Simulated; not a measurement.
# The self-interstitial Sn_i (4-fold void) in SnO2 (P4_2/mnm) at charge +2, part 2 of 2

Wanted: the geometry of Sn_i (4-fold void) at charge +2 in SnO2 (P4_2/mnm), and the states that it brings. We take a cell of 72 host atoms with 1 Sn put in.

Plane-wave PAW DFT, PBEsol; relaxation and single points of a defect supercell at fixed charge in a uniform background.

So far: Starting point; Relaxing the atoms, PBEsol.

### Step 3. Single point

Level of this step: plane-wave PAW DFT, PBEsol; single point of a charged defect supercell on the structure relaxed with PBEsol; PAW set soft_1.

Defect states can disperse in a cell of this size, so the energy is taken again at a 2×2×2 shifted mesh, on the relaxed structure. This run also reports how far each state near the gap is spread.

The sampling is now a 2×2×2 shifted mesh.

The input, qp2.point/input.yaml:

```yaml
crystal:
  checkpoint: "../qp2.relax.run"
  host: checkpoint
total_charge: 2
basis:
  ecutwfc: 420
  xc_grid: 2
hamiltonian:
  xc: pbesol
  pseudopotentials: { kind: paw, paw: { folder: soft_1 }, xc_functional: pbe }
kpoints:
  mp_grid: { grid: [2, 2, 2], shift: [0.5, 0.5, 0.5] }
scf:
  occupations: { method: fermi_dirac, width: 0.01 }
  max_iter: 60
output:
  forces: true
  eigenvalues: true
  charged_corrections:
    epsilon: [4.6, 4.6, 4.91]
    static_epsilon: [13.48, 13.48, 10.41]
    defect_position: [0.25, 0.0, 0.727055]
  eigenstates: { localisation: true }
  populations: true
  band_densities: [{ bands: [v1, v1] }, { bands: [c1, c1] }]
  write_density: true
  write_potential: true
  volumetric_format: npy
checkpoint:
  read: "../qp2.relax.run"
  write: "../qp2.point.run"
  compress: false
  write_wavefunctions: false
  write_every: 100000
```

Launch:

```console
> dft run input.yaml --threads 4 --pin off --max-ram 15073MiB --backend cpu --events-out ev --progress --plain --runs-dir out
```

Numbers of over 12 decimals in the logs are rounded to 6 here.

Log:

```text
[...]
crystal.checkpoint: the structure is that of <dir>, a `relax` run, at its step 8: its result, under pbesol at a charge of 2 e; 73 atoms read, 0 with a starting moment; crystal.structure_sha256 for this input is
[...]
Crystal: 73 atoms, lattice volume = 876.309 Å³
Basis set: ecut = 420 eV, 17113 PW (Γ), exchange–correlation on 128×128×144 points (8 copies of the dense FFT grid, shifted against one another)
Bands: 391, of which v1, the nominal top of the filled ones, is band 318 counted from 1 (317 counted from 0)
Symmetry: 1 space group operations
[...]
k-points: 4 of 8 (time reversal used)
[...]
Stability of the state it starts from, as read at its close in the unpolarized treatment: not read negative (Ritz values of 1 − χ₀K, real part plus size of imaginary part, from 1.1 to 1.2, by its mixing steps under no symmetry)
[...]
iter 1 solved again at ethr=9.58e-7 eV; its pass at ethr=3.10e-3 eV (dr2=6.09e-3 eV) is discarded
[...]
SCF iter   7: F=-175687.807290 eV  HF=-175687.807290 eV  |F-HF|=3.19e-8  |Δ(HF+E_count)|=   7.12e-8  Δρ=2.58e-6  dr2=5.84e-8  ethr=1.57e-11  ⟨swp⟩=12.8  Hψ=10598  notcnv=0
SCF 1 converged in 7 iterations: F = -175687.807290 eV  dr2 = 5.84e-8
[...]
SCF converged after 7 iterations
Free energy (F): -175687.807290 eV
[...]
Internal energy: -175687.807290 eV  (E = F + TS)
E sigma→0 (E₀):  -175687.807290 eV
Fermi energy:    12.091010 eV
[...]
--- Forces (eV/Å), atoms counted from 1 ---
  atom   1  Sn    -0.00326119    -0.00636946     0.00720099
  atom   2  Sn     0.00279117     0.00978261    -0.00267531
  [... 7 atoms left out ...]
  atom  10  O     -0.00385051     0.00451958     0.00237634
  [... 2 atoms left out ...]
  atom  13  Sn    -0.01055774    -0.00058572    -0.01670920
  [... 1 atom left out ...]
  atom  15  O      0.00612037     0.00911930     0.04797876
  atom  16  O     -0.01270423     0.00236942     0.00042890
  [... 12 atoms left out ...]
  atom  29  O      0.01926536    -0.00060732     0.00728892
  [... 1 atom left out ...]
  atom  31  Sn    -0.00038016     0.00395446    -0.01624177
  [... 3 atoms left out ...]
  atom  35  O      0.00162695    -0.01014090     0.00283180
  atom  36  O     -0.00193623    -0.01030947    -0.04135226
  [... 13 atoms left out ...]
  atom  50  Sn    -0.01804452    -0.00055636     0.01204063
  [... 22 atoms left out ...]
  atom  73  Sn     0.00177159    -0.00172854    -0.00050933
  max |Σ_I F_I| component: 1.37e-6 eV/Å
[...]
F Makov-Payne    = n/a  (the rows are of the electrons' constant alone; dft place-levels tells what screens the charge)
[...]
--- Band table (eV) ---
[...]
[... further k-points left out ...]
--- Löwdin populations: 73 sites ---
  site symbol       q [e]
     0     Sn     12.2841
     1     Sn     12.3033
  [... 7 atoms left out ...]
     9      O      6.7555
  [... 2 atoms left out ...]
    12     Sn     12.3293
  [... 1 atom left out ...]
    14      O      6.7351
    15      O      6.7554
  [... 12 atoms left out ...]
    28      O      6.7553
  [... 1 atom left out ...]
    30     Sn     12.3283
  [... 3 atoms left out ...]
    34      O      6.7556
    35      O      6.7352
  [... 13 atoms left out ...]
    49     Sn     12.3551
  [... 22 atoms left out ...]
    72     Sn     12.3980
  spilling = 0.004780 (of n_electrons = 636.000000)
--- Band densities, each state counted as filled ---
  window                                       electrons  max residual (eV)  cut levels
  bands: [v1, v1]                               2.000000             2.5e-9           0
  bands: [c1, c1]                               2.000000             1.4e-4           0
```

It took 1.8 min on 4 threads of Arm Neoverse V2, shared host; peak memory 5.8 GiB; 7.1 min of CPU time.

Under PBEsol at a 2×2×2 shifted mesh the largest force component on this structure is 0.05 eV/Å.

States next to the filling edge at the first k-point, on the run's own zero (eigenstates.tsv). The participation number counts the atoms that a state is spread over, of 73; bands count from 0.

```
spin  band  energy (eV)  occupation  participation  largest share on  share
both   312        9.023        2.00           20.5               O22   0.09
both   313        9.056        2.00           27.8               O54   0.07
both   314        9.104        2.00           15.8               O41   0.14
both   315        9.160        2.00           27.0                O5   0.08
both   316        9.407        2.00           29.2               O41   0.07
both   317       11.409        2.00           66.1              Sn14   0.03
both   318       12.770        0.00           52.3              Sn14   0.05
both   319       12.946        0.00           59.0              Sn14   0.04
both   320       13.111        0.00           54.9               Sn7   0.04
both   321       13.535        0.00           46.7              Sn14   0.06
both   322       13.814        0.00           34.5              Sn73   0.09
```

Under PBEsol at the first k-point of a 2×2×2 shifted mesh, the highest filled state is spread over 66 of 73 atoms, and the lowest empty one, 1.36 eV above it, is spread over 52 of 73 atoms.

Valence electrons by atom (Löwdin), nearest atoms first, with the excess over far atoms of the same element, which can also hold differences between inequivalent host sites (the log counts sites from 0):

```
atom  distance from the centre (Å)  electrons  excess
Sn73                          0.57     12.398   0.120
 O16                          1.78      6.755  -0.032
 O35                          1.78      6.756  -0.032
 O36                          2.07      6.735  -0.052
 O15                          2.07      6.735  -0.052
 O10                          2.53      6.756  -0.032
 O29                          2.53      6.755  -0.032
Sn31                          2.82     12.328   0.051
```

Smooth density of the highest filled band in the ac plane at fractional y = 0.000, through the centre, with atoms of Sn within 0.45 Å of it.

Ten steps, logarithmic in the rise over the least value, from '0' (-0.37 × 1e-2 Å⁻³) to '9' (1.48 × 1e-2 Å⁻³), each cell a mean:
```
678876666788867887666667887
888776666778888876666666788
887666666667887766666666677
776666666666777666666666667
777766776677777766666666677
987667777667899887766677789
998877777788999888776778889
899887657889984478777778754
999887667889997788777778877
987777777777899987776677899
876667777666788776666666778
767766776677677666666666667
777666666667777666666666667
888766666678888776666666778
888876666788888877666667788
278876666788726887666667886
678876666788767877666667787
888766666677888776666666778
777666666667777766666666677
666666666666666666666666666
766666666666677666666666667
877766666677787776666666777
788776666778877877666667787
068876666788706887666667886
```
Columns run along a (9.5 Å), rows up along c (9.6 Å). Atoms in or near the plane, at fractional coordinates: Sn at (0.00, 0.00), Sn at (0.00, 0.33), Sn at (0.95, 0.67), Sn at (0.49, 0.00), Sn at (0.50, 0.33), Sn at (0.55, 0.67), Sn at (0.25, 0.67).

Smooth density of the lowest empty band in the ac plane at fractional y = 0.000, through the centre, with atoms of Sn within 0.45 Å of it.

Ten steps, logarithmic in the rise over the least value, from '_' (-0.38 × 1e-2 Å⁻³) to '@' (2.89 × 1e-2 Å⁻³), each cell a mean:
```
++**##****++++++++****##**++**####**++++++++++****##**
######**++++++++++++**##########**++++++++++++++**####
******++++++++++++++++**********++++++++++++++++++****
**++++++++++++++++++++++++**++++++++++++++++++++++++++
****++++++++****++++++++********++++++++++++++++++****
%%##**++++********++++**##%%%%%%##**++++++++++**##%%%%
@@@@%%####********####%%@@@@%%%%####**++++++**####%%%%
%%@@@@%%%%**++==**##%%@@@@%%::--**##****++****####--__
@@@@@@%%##**++++**##%%@@@@@@########****++++**########
@@%%##****************##%%@@@@%%####**++++++****##%%@@
##**++++++++******++++++**######**++++++++++++++**####
**++++++++++++++++++++++++****++++++++++++++++++++++**
****++++++++++++++++++++******++++++++++++++++++++++**
####****++++++++++++****######****++++++++++++++****##
**####****++++++++****####**####****++++++++++****####
==++##****++++++++****##**==++####**++++++++++**####++
++******++++++++++++******++********++++++++++********
******++++++++++++++++************++++++++++++++******
**++++++++++++++++++++++++******++++++++++++++++++****
++++++++++++++++++++++++++++++++++++++++++++++++++++++
++++++++++++++++++++++++++++**++++++++++++++++++++++**
****++++++++++++++++++++********++++++++++++++++++****
********++++++++++++****************++++++++++++******
--++##****++++++++****##++--++**##**++++++++++******++
```
Columns run along a (9.5 Å), rows up along c (9.6 Å). Atoms in or near the plane, at fractional coordinates: Sn at (0.00, 0.00), Sn at (0.00, 0.33), Sn at (0.95, 0.67), Sn at (0.49, 0.00), Sn at (0.50, 0.33), Sn at (0.55, 0.67), Sn at (0.25, 0.67).

Electrostatic potential energy in the ac plane at fractional y = 0.000, through the centre, with atoms of Sn within 0.45 Å of it. With pseudopotentials it is smooth inside the atoms' cores, unlike the true potential.

Ten even steps from '0' (-18 eV) to '9' (17 eV), each cell a mean:
```
840589999860385048999998405
004799999974000378999998730
567899999987656789999999876
888899999988888889999999888
788888777888877778999998777
467764113677742146899987421
037730330367403303789873033
116612993166119930689861399
026621771166206711789872177
157751001577510015899985100
678876556788765568999998655
888888888888888888999998888
778899999988777789999999877
136899999986312579999999752
411689999862142058999998512
960589999850698038999998407
840589999860386048999998405
003799999974000278999998730
567899999987655789999999875
888999999998888899999999988
778899999988777889999999887
126899999986212579999999852
511689999861152058999998502
970589999850698138999998408
```
Columns run along a (9.5 Å; values clipped at the 3rd and 97th percentile), rows up along c (9.6 Å). Atoms in or near the plane, at fractional coordinates: Sn at (0.00, 0.00), Sn at (0.00, 0.33), Sn at (0.95, 0.67), Sn at (0.49, 0.00), Sn at (0.50, 0.33), Sn at (0.55, 0.67), Sn at (0.25, 0.67).

### Step 4. Summary of results

```json
{
 "charge": "+2",
 "total moment": "none, the run has no spin polarisation",
 "energy gained in the first finished relaxation of this state as set up": "9.73 eV, from the start as set up",
 "largest displacement from the places given at the start": "0.58 Å",
 "neighbours of Sn73": "O 1.99, O 1.99, O 2.11, O 2.11, O 2.12, O 2.12 Å",
 "highest filled state at the first k-point": "spread over 66 of 73 atoms",
 "lowest empty state at the first k-point": "1.36 eV above it, spread over 52 of 73 atoms"
}
```

**Reading.** At charge +2 the cell relaxes by 9.73 eV from its start (a figure that depends in part on that start) in its first finished relaxation; after the last one (PBEsol) atoms stand up to 0.58 Å from the places given at the start; at the first k-point the highest filled state is spread over 66 of 73 atoms and the lowest empty one lies 1.36 eV above it. The energy fell by 9.729 eV from the randomly displaced start; against the sites as typed, Sn73 ends farthest off, by 0.58 Å, once the mean shift is taken out. Limits: PBEsol makes the gap too small and tends to spread out bound carriers; spin–orbit coupling, which can matter with heavy atoms, is left out.

[Logs are printed without paths, hosts, clocks, repeated set-up lines and the standing remarks that a program may print on its own settings, such as how far it seeks lower states.]

[Hosts, paths, dates, database ids (printed as entryN), source tags and the programs' standing remarks are cut or masked in the printed files.]

[A defect's name tells the site on which it was built; relaxed atoms can leave that site.]

[For some hosts the program warned that the k-mesh of the response run may be too coarse for force constants and the static dielectric constant; such warnings are not shown here.]
